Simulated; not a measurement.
**LiF (Fm-3m): Se_F-Sr_Li, q = +1**

One charge state (+1) of a complex in LiF (Fm-3m), run in a cell of 54 host atoms with 1 F and 1 Li taken out and 1 Se and 1 Sr put in.

Program: an electronic-structure code. Level of theory: plane-wave PAW DFT, PBEsol; relaxation and single points of a defect supercell at fixed charge in a uniform background. Results are calculated unless marked as measured.

## 1. The structure

The cell holds 54 atoms: 26 Li, 26 F, 1 Se and 1 Sr. Cell: a = 8.499 Å, b = 8.499 Å, c = 8.499 Å, α = 60.0°, β = 60.0°, γ = 60.0°. It derives from LiF (space group Fm-3m). Nearest the centre at fractional (0.417, 0.583, 0.583): Se28 at 1.00 Å, Sr35 at 1.00 Å, Li33 at 2.24 Å, Li29 at 2.24 Å, F16 at 2.24 Å, F12 at 2.24 Å, Li51 at 2.24 Å, Li47 at 2.24 Å. The cell carries charge +1.

As a file:

```xyz
54
Lattice="0.0000 6.0099 6.0099 6.0099 0.0000 6.0099 6.0099 6.0099 0.0000" Properties=species:S:1:pos:R:3 pbc="T T T"
Li    0.0000    0.0000    0.0000
F     2.0033    2.0033    2.0033
Li    2.0033    2.0033    0.0000
F     4.0066    4.0066    2.0033
Li    4.0066    4.0066    0.0000
F     6.0099    6.0099    2.0033
Li    2.0033    0.0000    2.0033
F     4.0066    2.0033    4.0066
Li    4.0066    2.0033    2.0033
F     6.0099    4.0066    4.0066
Li    6.0099    4.0066    2.0033
F     8.0132    6.0099    4.0066
Li    4.0066    0.0000    4.0066
F     6.0099    2.0033    6.0099
Li    6.0099    2.0033    4.0066
F     8.0132    4.0066    6.0099
Li    8.0132    4.0066    4.0066
F    10.0165    6.0099    6.0099
Li    0.0000    2.0033    2.0033
F     2.0033    4.0066    4.0066
Li    2.0033    4.0066    2.0033
F     4.0066    6.0099    4.0066
Li    4.0066    6.0099    2.0033
F     6.0099    8.0132    4.0066
Li    2.0033    2.0033    4.0066
F     4.0066    4.0066    6.0099
Li    4.0066    4.0066    4.0066
Se    6.0099    6.0099    6.0099
Li    6.0099    6.0099    4.0066
F     8.0132    8.0132    6.0099
Li    4.0066    2.0033    6.0099
F     6.0099    4.0066    8.0132
Li    6.0099    4.0066    6.0099
F     8.0132    6.0099    8.0132
Sr    8.0132    6.0099    6.0099
F    10.0165    8.0132    8.0132
Li    0.0000    4.0066    4.0066
F     2.0033    6.0099    6.0099
Li    2.0033    6.0099    4.0066
F     4.0066    8.0132    6.0099
Li    4.0066    8.0132    4.0066
F     6.0099   10.0165    6.0099
Li    2.0033    4.0066    6.0099
F     4.0066    6.0099    8.0132
Li    4.0066    6.0099    6.0099
F     6.0099    8.0132    8.0132
Li    6.0099    8.0132    6.0099
F     8.0132   10.0165    8.0132
Li    4.0066    4.0066    8.0132
F     6.0099    6.0099   10.0165
Li    6.0099    6.0099    8.0132
F     8.0132    8.0132   10.0165
Li    8.0132    8.0132    8.0132
F    10.0165   10.0165   10.0165
```

Screening for the image-charge correction: ε∞ = 2.09, ε0 = 9.46, from a response run on this crystal (DFPT, PBEsol) at that run's own cell.

The cell's shortest repeat is 8.5 Å.

Spin is on, and the cell's moment is fixed at 1 μB.

## 2. Relaxation, PBEsol

Random displacements of about 0.05 Å break the site symmetry at the start, so that the relaxation can reach a distorted minimum if there is one. Forces are taken at one point at (¼, ¼, ¼). The cell holds 1 electron fewer than the neutral one, with a uniform background that keeps it neutral on the whole. The electron count is odd, so at least one spin is unpaired; this run locks the moment at 1 μB.

The input, qp1_M1.relax/input.yaml:

```yaml
crystal:
  lattice:
    - [0.0, 2.00329385, 2.00329385]
    - [2.00329385, 0.0, 2.00329385]
    - [2.00329385, 2.00329385, 0.0]
  atoms:
    - { symbol: Li, position: [0.0, 0.0, 0.0] }
    - { symbol: F, position: [0.5, 0.5, 0.5] }
  supercell: [3, 3, 3]
  defects:
    - { substitution: { at: 27, symbol: Se } }
    - { substitution: { at: 34, symbol: Sr } }
total_charge: 1
basis:
  ecutwfc: 420
  xc_grid: 2
hamiltonian:
  xc: pbesol
  pseudopotentials: { kind: paw, paw: { folder: soft_1 }, xc_functional: pbe }
kpoints:
  mp_grid: { grid: [1, 1, 1], shift: [0.25, 0.25, 0.25] }
magnetization:
  spin_polarized: true
  initial_magnetization: 1
  spin_locking: { lock_magnetization: hard }
scf:
  occupations: { method: fixed }
  max_iter: 100
output:
  forces: true
  charged_corrections:
    epsilon: 2.09
    static_epsilon: 9.46
    defect_position: [0.416667, 0.583333, 0.583333]
relax:
  f_tol: 0.02
  max_steps: 80
  random_displacement: { amplitude: 0.05, seed: 5769 }
checkpoint:
  write: "../qp1_M1.relax.run"
  compress: false
  write_wavefunctions: true
  write_every: 100000
```

Command:

```
$ dft run input.yaml --threads 4 --pin off --max-ram 7536MiB --backend cpu --events-out ev --progress --plain --runs-dir out
```

Numbers of over 12 decimals in the logs are rounded to 6 here.

The program printed:

```text
[... repeated set-up lines and file paths are left out, and long positions are rounded to six places ...]
Engine: dft, aarch64-unknown-linux-gnu
Pseudopotentials: kind: paw
Pseudopotential: Li, paw, valence charge 3, recommended cutoff 420 eV (normal), soft_1/Li.paw
Pseudopotential: F, paw, valence charge 7, recommended cutoff 420 eV (normal), soft_1/F.paw
Pseudopotential: Se, paw, valence charge 16, recommended cutoff 420 eV (normal), soft_1/Se.paw
Pseudopotential: Sr, paw, valence charge 10, recommended cutoff 420 eV (normal), soft_1/Sr.paw
Functional definition: PBEsol
  exchange = pbesol_x
  correlation = pbesol_c
Crystal: 54 atoms, lattice volume = 434.138 Å³
Basis set: ecut = 420 eV, 8441 PW (Γ), exchange–correlation on 120×120×120 points (8 copies of the dense FFT grid, shifted against one another)
Bands: 197, of which v1, the nominal top of the filled ones, is band 143 counted from 1 (142 counted from 0)
Symmetry: 1 space group operations
k-points: 1
Non-local potential: Li, projectors of the file, l = 0: 3, l = 1: 2, l = 2: 1
Non-local potential: F, projectors of the file, l = 0: 2, l = 1: 2, l = 2: 1
Non-local potential: Se, projectors of the file, l = 0: 2, l = 1: 2, l = 2: 3, l = 3: 1
Non-local potential: Sr, projectors of the file, l = 0: 3, l = 1: 2, l = 2: 2
PAW form: soft (Blöchl's): semilocal exchange-correlation on the pseudo side does not see the compensation charge
PAW frozen core: F, regenerated for the run's functional, and the local potential with it (the file was generated under x = pbe(κ = 0.804, μ = 0.219515), c = pbe(β = 0.066725))
PAW frozen core: Se, regenerated for the run's functional, and the local potential with it (the file was generated under x = pbe(κ = 0.804, μ = 0.219515), c = pbe(β = 0.066725))
PAW frozen core: Sr, regenerated for the run's functional, and the local potential with it (the file was generated under x = pbe(κ = 0.804, μ = 0.219515), c = pbe(β = 0.066725))
PAW one-centre angular grid: Li, 110 points (default); XC on 64 Gauss nodes
PAW one-centre angular grid: F, 110 points (default); XC on 64 Gauss nodes
PAW one-centre angular grid: Se, 590 points (default); XC on 64 Gauss nodes
PAW one-centre angular grid: Sr, 110 points (default); XC on 64 Gauss nodes
Initial density: superposition of atomic densities (chi_scale 0.1, normalization cell, long waves kept (reshape's long-wave potential 0.56 eV rms))
Starting moments: Σ|m| = 1 μB on 54 of 54 sites
Initial wavefunctions: pseudopotential atomic-orbital guess
Functional: x = pbesol(κ = 0.804, μ = 0.123457), c = pbesol(β = 0.046)
SCF iter   1: F=—  HF=-35115.165004 eV  |F-HF|=—  |Δ(HF+E_count)|=         —  Δρ=6.22e-2 (↑5.65e-2 ↓6.22e-2)  dr2=1.34e2  dr2_m=2.55e-1  M=1.000 μB ∫|m|=1.036 μB  β_m=0.30  ethr=3.10e-3  ⟨swp⟩=8.0  Hψ=1649  notcnv=0  defer=104
preconditioner: auto → Resta (q_TF=auto, 2.543 Å⁻¹)  ε∞=3.0  [insulator: Δε(μ)=0.025 eV  Ē_g=18.488 eV  n_scr=112 (ndim 8)  ℏωp=26.4 eV  f_vac=0.000  ε∞_Penn≈3.0]
spin=Collinear: Resta preconditioning applied to the charge; magnetization (m = ρ↑ − ρ↓) channel mixes plain (no charge-response kernel on spin).
SCF iter   2: F=—  HF=-35089.963996 eV  |F-HF|=—  |Δ(HF+E_count)|=    2.52e1  Δρ=3.66e-2 (↑2.99e-2 ↓3.66e-2)  dr2=4.34e1  dr2_m=3.03e-1  M=1.000 μB ∫|m|=1.045 μB  β_m=0.45  ethr=3.10e-3  ⟨swp⟩=4.5  Hψ=870  notcnv=0  defer=104
SCF iter   3: F=—  HF=-35080.948337 eV  |F-HF|=—  |Δ(HF+E_count)|=    9.02e0  Δρ=2.67e-2 (↑1.60e-2 ↓2.67e-2)  dr2=4.79e0  dr2_m=3.98e-1  M=1.000 μB ∫|m|=1.138 μB  β_m=0.44  ethr=3.10e-3  ⟨swp⟩=5.0  Hψ=666  notcnv=0  defer=104
SCF iter   4: F=—  HF=-35080.094084 eV  |F-HF|=—  |Δ(HF+E_count)|=   8.54e-1  Δρ=1.30e-2 (↑7.65e-3 ↓1.30e-2)  dr2=8.68e-1  dr2_m=1.74e-1  M=1.000 μB ∫|m|=1.118 μB  β_m=0.59  ethr=1.68e-3  ⟨swp⟩=3.0  Hψ=704  notcnv=0  defer=104
SCF iter   5: F=—  HF=-35080.124273 eV  |F-HF|=—  |Δ(HF+E_count)|=   3.02e-2  Δρ=4.01e-3 (↑2.46e-3 ↓4.01e-3)  dr2=9.95e-2  dr2_m=1.65e-2  M=1.000 μB ∫|m|=1.088 μB  β_m=0.69  ethr=3.05e-4  ⟨swp⟩=3.5  Hψ=710  notcnv=0  defer=105
SCF iter   6: F=—  HF=-35080.142187 eV  |F-HF|=—  |Δ(HF+E_count)|=   1.79e-2  Δρ=9.82e-4 (↑9.23e-4 ↓9.82e-4)  dr2=1.09e-2  dr2_m=2.27e-4  M=1.000 μB ∫|m|=1.072 μB  β_m=0.67  ethr=3.49e-5  ⟨swp⟩=4.5  Hψ=563  notcnv=0  defer=105
SCF iter   7: F=—  HF=-35080.141243 eV  |F-HF|=—  |Δ(HF+E_count)|=   9.44e-4  Δρ=3.79e-4 (↑3.79e-4 ↓3.58e-4)  dr2=1.80e-3  dr2_m=3.51e-5  M=1.000 μB ∫|m|=1.068 μB  β_m=0.73  ethr=3.84e-6  ⟨swp⟩=3.0  Hψ=587  notcnv=0  defer=105
SCF iter   8: F=—  HF=-35080.141982 eV  |F-HF|=—  |Δ(HF+E_count)|=   7.39e-4  Δρ=7.98e-5 (↑6.94e-5 ↓7.98e-5)  dr2=1.25e-4  dr2_m=1.93e-6  M=1.000 μB ∫|m|=1.066 μB  β_m=0.79  ethr=6.32e-7  ⟨swp⟩=2.0  Hψ=627  notcnv=0  defer=105
SCF iter   9: F=—  HF=-35080.141988 eV  |F-HF|=—  |Δ(HF+E_count)|=   6.47e-6  Δρ=3.56e-5 (↑3.52e-5 ↓3.56e-5)  dr2=1.81e-5  dr2_m=1.63e-7  M=1.000 μB ∫|m|=1.066 μB  β_m=0.75  ethr=4.39e-8  ⟨swp⟩=2.0  Hψ=579  notcnv=0  defer=105
SCF iter  10: F=-35080.141982 eV  HF=-35080.141983 eV  |F-HF|=7.65e-7  |Δ(HF+E_count)|=   5.44e-6  Δρ=1.25e-5 (↑1.25e-5 ↓1.21e-5)  dr2=1.85e-6  dr2_m=2.98e-8  M=1.000 μB ∫|m|=1.066 μB  ethr=3.51e-9  ⟨swp⟩=4.0  Hψ=1182  notcnv=0
SCF 1 converged in 10 iterations: F = -35080.141982 eV  dr2 = 1.85e-6
  greatest PAW one-centre occupation: 1.000 electrons in one spin orbital (limit 2), on the Li atom at site 44 (counted from 0), in its partial waves of l = 0
relax step   1: F+E_penalty+E_count = -35080.14198222 eV  Δ(F+E_penalty+E_count) = +0.000e0 eV  max|allowed force component| = 1.016e1 eV/Å  Δτ_max = 0.0000 Å  (10 SCF iters, dr2 threshold 1.00e-5 eV, accepted)
[... the SCF cycles and remarks between the steps are left out from here to the last step ...]
relax step   2: F+E_penalty+E_count = -35085.85459974 eV  Δ(F+E_penalty+E_count) = -5.713e0 eV  max|allowed force component| = 3.736e0 eV/Å  Δτ_max = 0.1958 Å  (7 SCF iters, dr2 threshold 1.00e-4 eV, accepted)
relax step   3: F+E_penalty+E_count = -35088.28410004 eV  Δ(F+E_penalty+E_count) = -2.430e0 eV  max|allowed force component| = 1.411e0 eV/Å  Δτ_max = 0.2000 Å  (6 SCF iters, dr2 threshold 1.00e-4 eV, accepted)
relax step   4: F+E_penalty+E_count = -35088.58659727 eV  Δ(F+E_penalty+E_count) = -3.025e-1 eV  max|allowed force component| = 3.052e-1 eV/Å  Δτ_max = 0.2000 Å  (7 SCF iters, dr2 threshold 1.00e-4 eV, accepted)
relax step   5: F+E_penalty+E_count = -35088.43714114 eV  Δ(F+E_penalty+E_count) = +1.495e-1 eV  max|allowed force component| = 7.453e-1 eV/Å  Δτ_max = 0.2000 Å  (8 SCF iters, dr2 threshold 5.82e-6 eV, rejected (line search))
[...]
relax step  10: F+E_penalty+E_count = -35088.67126962 eV  Δ(F+E_penalty+E_count) = -5.154e-3 eV  max|allowed force component| = 6.296e-2 eV/Å  Δτ_max = 0.0161 Å  (6 SCF iters, dr2 threshold 4.62e-6 eV, accepted)
relax step  11: F+E_penalty+E_count = -35088.67497179 eV  Δ(F+E_penalty+E_count) = -3.702e-3 eV  max|allowed force component| = 1.115e-1 eV/Å  Δτ_max = 0.0903 Å  (8 SCF iters, dr2 threshold 6.99e-7 eV, accepted)
relax step  12: F+E_penalty+E_count = -35088.67847053 eV  Δ(F+E_penalty+E_count) = -3.499e-3 eV  max|allowed force component| = 4.078e-2 eV/Å  Δτ_max = 0.0143 Å  (5 SCF iters, dr2 threshold 2.19e-6 eV, accepted)
relax step  13: F+E_penalty+E_count = -35088.67768121 eV  Δ(F+E_penalty+E_count) = +7.893e-4 eV  max|allowed force component| = 8.828e-2 eV/Å  Δτ_max = 0.0572 Å  (9 SCF iters, rejected (line search))
relax step  14: F+E_penalty+E_count = -35088.67975356 eV  Δ(F+E_penalty+E_count) = -1.283e-3 eV  max|allowed force component| = 1.612e-2 eV/Å  Δτ_max = 0.0278 Å  (9 SCF iters, accepted)
SCF iter   1: F=—  HF=-35088.680590 eV  |F-HF|=—  |Δ(HF+E_count)|=         —  Δρ=1.32e-3 (↑1.19e-3 ↓1.32e-3)  dr2=1.24e-2  dr2_m=2.53e-4  M=1.000 μB ∫|m|=1.081 μB  β_m=0.30  ethr=5.00e-5  ⟨swp⟩=5.5  Hψ=803  notcnv=0  defer=105
SCF iter   2: F=—  HF=-35088.679388 eV  |F-HF|=—  |Δ(HF+E_count)|=   1.20e-3  Δρ=8.73e-4 (↑7.74e-4 ↓8.73e-4)  dr2=4.89e-3  dr2_m=1.18e-4  M=1.000 μB ∫|m|=1.081 μB  β_m=0.54  ethr=4.37e-6  ⟨swp⟩=2.0  Hψ=699  notcnv=0  defer=105
SCF iter   3: F=—  HF=-35088.679402 eV  |F-HF|=—  |Δ(HF+E_count)|=   1.39e-5  Δρ=1.34e-4 (↑1.22e-4 ↓1.34e-4)  dr2=1.36e-4  dr2_m=6.12e-6  M=1.000 μB ∫|m|=1.081 μB  β_m=0.72  ethr=1.72e-6  ⟨swp⟩=2.0  Hψ=583  notcnv=0  defer=105
SCF iter   4: F=—  HF=-35088.679551 eV  |F-HF|=—  |Δ(HF+E_count)|=   1.49e-4  Δρ=8.01e-5 (↑7.60e-5 ↓8.01e-5)  dr2=5.48e-5  dr2_m=8.52e-7  M=1.000 μB ∫|m|=1.081 μB  β_m=0.69  ethr=4.77e-8  ⟨swp⟩=2.0  Hψ=580  notcnv=0  defer=103
SCF iter   5: F=—  HF=-35088.680143 eV  |F-HF|=—  |Δ(HF+E_count)|=   5.91e-4  Δρ=2.15e-5 (↑1.45e-5 ↓2.15e-5)  dr2=3.10e-6  dr2_m=2.43e-7  M=1.000 μB ∫|m|=1.081 μB  β_m=0.73  ethr=1.92e-8  ⟨swp⟩=2.0  Hψ=511  notcnv=0  defer=100
SCF iter   6: F=—  HF=-35088.680142 eV  |F-HF|=—  |Δ(HF+E_count)|=   2.30e-7  Δρ=7.21e-6 (↑5.56e-6 ↓7.21e-6)  dr2=4.58e-7  dr2_m=2.08e-8  M=1.000 μB ∫|m|=1.081 μB  β_m=0.72  ethr=1.09e-9  ⟨swp⟩=2.0  Hψ=579  notcnv=0  defer=100
SCF iter   7: F=—  HF=-35088.680142 eV  |F-HF|=—  |Δ(HF+E_count)|=   6.12e-8  Δρ=3.90e-6 (↑3.06e-6 ↓3.90e-6)  dr2=1.23e-7  dr2_m=5.48e-9  M=1.000 μB ∫|m|=1.081 μB  β_m=0.68  ethr=3.51e-11  ⟨swp⟩=4.0  Hψ=1059  notcnv=0
SCF iter   8: F=-35088.680142 eV  HF=-35088.680142 eV  |F-HF|=9.60e-10  |Δ(HF+E_count)|=  2.62e-10  Δρ=8.95e-7 (↑7.77e-7 ↓8.95e-7)  dr2=8.12e-9  dr2_m=5.55e-10  M=1.000 μB ∫|m|=1.081 μB  ethr=3.51e-11  ⟨swp⟩=3.5  Hψ=972  notcnv=0
SCF 15 converged in 8 iterations: F = -35088.680142 eV  dr2 = 8.12e-9
relax step  15: F+E_penalty+E_count = -35088.68014244 eV  Δ(F+E_penalty+E_count) = -3.889e-4 eV  max|allowed force component| = 1.522e-2 eV/Å  Δτ_max = 0.0243 Å  (8 SCF iters, accepted)
NSCF: frozen V_eff on 1 k-points
the band table was solved once a step of the walk had ended and its energy, with any forces and stress, was formed, with the checks that follow a solve (1966 applications of the Hamiltonian). They found nothing against the state; [...]
SCF converged after 8 iterations
Stability checked in part: among states of this total moment the steps that led to this state did not find it unstable. No probe was made; neither looks for a lower state of another moment (fixed_total_moment; see scf.lower_state_search)
Magnetization: 1.0000 μB (143.0000 up, 142.0000 down)
Absolute magnetization: 1.0715 μB (∫|ρ↑−ρ↓|, with the PAW one-centre terms)
Spin contamination: 0.0019 ħ² per cell (⟨S²⟩ above its minimum at these occupations)
Per-site moments (μB) at R_I (Å): [(0.000176567, 0.731715), (1.9393323694942893e-6, 0.782723), (9.256808624092342e-5, 0.750067), [... 51 left out ...]
Free energy (F): -35088.680142 eV
Harris-Foulkes:  -35088.680142 eV  (|F-HF|=9.60e-10)
Internal energy: -35088.680142 eV  (E = F + TS)
E sigma→0 (E₀):  -35088.680142 eV
Fermi energy:    5.386404 (↑ 5.150088, ↓ 5.386404) eV
--- Per-component energies (eV) ---
  E_band       = -3248.848631
  E_kinetic    = 5984.095387
  E_local      = -19504.967326  (includes V_loc(G=0)·N_el)
  E_nonlocal   = 1659.128443
  E_hartree    = 7154.218215
  E_xc         = -2495.919098
  E_vxc        = -3136.919820  (∫ρ·V_xc dr)
  E_paw        = -10472.418876  (= ΣΔE_a)
  E_vpaw       = -2558.646726  (= ΣTr[D̂ρ^β])
  E_aug_tail   = 0.024804  (compensation charges beyond the density's cutoff)
  E_ewald      = -17415.088000
  E_core_change = 2.246309  (= ΣΔE_core)
  E_smearing   = -0.000000  (= −TS)
  E_closure    = 0.000000  (closes the sum)
  E_deformation_potential = 17.182411  (in the stress; not in F)
  Σ components = -35088.680142   (vs F -35088.680142, Δ=0.00e0)
--- Forces (eV/Å), atoms counted from 1 ---
  atom   1  Li    -0.00215876    -0.00183683    -0.00113989
  atom   2  F      0.00014771     0.00156121     0.00112216
  [... 9 atoms left out ...]
  atom  12  F      0.00154279    -0.00144607    -0.00034654
  [... 3 atoms left out ...]
  atom  16  F     -0.00029607    -0.00015216    -0.00064157
  [... 11 atoms left out ...]
  atom  28  Se    -0.00988227     0.00774622    -0.00014769
  atom  29  Li    -0.00242702    -0.00370607     0.00119885
  atom  30  F      0.00179850     0.00123181     0.00117780
  [... 2 atoms left out ...]
  atom  33  Li    -0.00304919    -0.00476135    -0.00136198
  atom  34  F      0.00233171    -0.00098722     0.00107735
  atom  35  Sr    -0.01521455     0.00475688     0.00085700
  [... 11 atoms left out ...]
  atom  47  Li     0.00040689     0.00206424     0.00338243
  [... 3 atoms left out ...]
  atom  51  Li    -0.00653649    -0.00389638    -0.00090992
  [... 3 atoms left out ...]
  max |Σ_I F_I| component: 4.86e-5 eV/Å
--- Charged-cell corrections in eV (Makov–Payne, q = +1.000 e, ε = 9.460) ---
  F (periodic)     = -35088.680142  (uncorrected; the corrections below are reported, never added to it)
  E_corr1          = +0.290309  (monopole, q²α_M/2εL)
  F Makov-Payne    = -35088.389833  (F + E_corr1; no measured alignment; for a localised charge, not one spread in a band: unchecked)
  no potential alignment in this run, which stands beside a crystal: run the host's input off dft write-host-input, and read the two finished runs by dft place-levels (neither reads a slab, a wire or a sheet, whose cell leaves a vacuum)
--- Band table (eV) ---
  k-point 0 ↑: bands = ["-40.4524", "-40.3621", "-40.3445", "-40.0518", [... 189 left out ...] "19.0476", "19.2155", "19.3765", "19.5122"]
  k-point 0 ↓: bands = ["-40.2964", "-40.2422", "-40.2261", "-40.0279", [... 189 left out ...] "19.0711", "19.2378", "19.4088", "19.5244"]
--- Relaxed structure (15 steps of the walk, 13 accepted, 0 SCFs on fresh bases) ---
  F+E_penalty+E_count = -35088.68014244 eV   max|allowed force component| = 1.522e-2 eV/Å
  atoms:
    - { symbol: Li, position: [-0.006560, 0.011969, 0.010500] }
    - { symbol: F, position: [0.163281, 0.168547, 0.169323] }
    [... 9 atoms left out ...]
    - { symbol: F, position: [0.158949, 0.470270, 0.845010] }
    [... 3 atoms left out ...]
    - { symbol: F, position: [0.155842, 0.847013, 0.467778] }
    [... 11 atoms left out ...]
    - { symbol: Se, position: [0.554732, 0.458888, 0.472821] }
    - { symbol: Li, position: [0.319611, 0.308815, 0.686460] }
    - { symbol: F, position: [0.515724, 0.483117, 0.849960] }
    [... 2 atoms left out ...]
    - { symbol: Li, position: [0.323426, 0.682005, 0.304828] }
    - { symbol: F, position: [0.523898, 0.844104, 0.478605] }
    - { symbol: Sr, position: [0.310354, 0.686688, 0.679551] }
    [... 11 atoms left out ...]
    - { symbol: Li, position: [0.668076, 0.304315, 0.719713] }
    [... 3 atoms left out ...]
    - { symbol: Li, position: [0.691759, 0.691067, 0.311187] }
    [... 3 atoms left out ...]
```

Run time: 2 min. Hardware: 4 threads of Arm Neoverse V1, shared host; peak memory 1.3 GiB; 7.9 min of CPU time.

Relaxation path:

```csv
step,energy less that of the first step (eV),largest force component (eV/Å)
1,0.0000,10.1610
2,-5.7126,3.7363
3,-8.1421,1.4114
4,-8.4446,0.3052
5,-8.2952,0.7453
6,-8.4917,0.1968
7,-8.5009,0.1421
8,-8.5097,0.0644
9,-8.5241,0.1499
10,-8.5293,0.0630
11,-8.5330,0.1115
12,-8.5365,0.0408
13,-8.5357,0.0883
14,-8.5378,0.0161
15,-8.5382,0.0152
```

Relaxation steps 5, 13 were tried and not accepted.

The atoms that moved most (Å, from the sites as typed, ahead of the random displacement, the mean shift of all atoms taken out):

| atom | dx | dy | dz | length |
| --- | --- | --- | --- | --- |
| Li45 | -0.420 | -0.440 | -0.421 | 0.740 |
| Se28 | -0.409 | 0.166 | 0.084 | 0.450 |
| Li47 | 0.145 | 0.328 | -0.164 | 0.395 |
| F18 | 0.366 | 0.047 | 0.029 | 0.370 |
| Li51 | 0.015 | 0.018 | 0.299 | 0.300 |
| F16 | -0.110 | -0.258 | 0.019 | 0.281 |
| F12 | -0.108 | 0.025 | -0.223 | 0.249 |
| Li33 | -0.078 | -0.230 | 0.034 | 0.245 |

The largest force component ends at 0.0152 eV/Å, within the tolerance of 0.02 eV/Å. The energy fell by 8.54 eV, counted from the randomly displaced start.

The atoms nearest to the centre after the run:

| atom | distance (Å) |
| --- | --- |
| Sr35 | 1.201 |
| Se28 | 1.424 |
| F12 | 2.401 |
| F34 | 2.402 |
| F30 | 2.415 |
| F16 | 2.431 |
| Li29 | 2.459 |
| Li33 | 2.482 |
| Li47 | 2.489 |
| Li51 | 2.504 |

(Part 1 of 2 ends here.)

[Logs are printed without paths, hosts, clocks, repeated set-up lines and the standing remarks that a program may print on its own settings, such as how far it seeks lower states.]

[Hosts, paths, dates, database ids (printed as entryN), source tags and the programs' standing remarks are cut or masked in the printed files.]

[A defect's name tells the site on which it was built; relaxed atoms can leave that site.]

[For some hosts the program warned that the k-mesh of the response run may be too coarse for force constants and the static dielectric constant; such warnings are not shown here.]
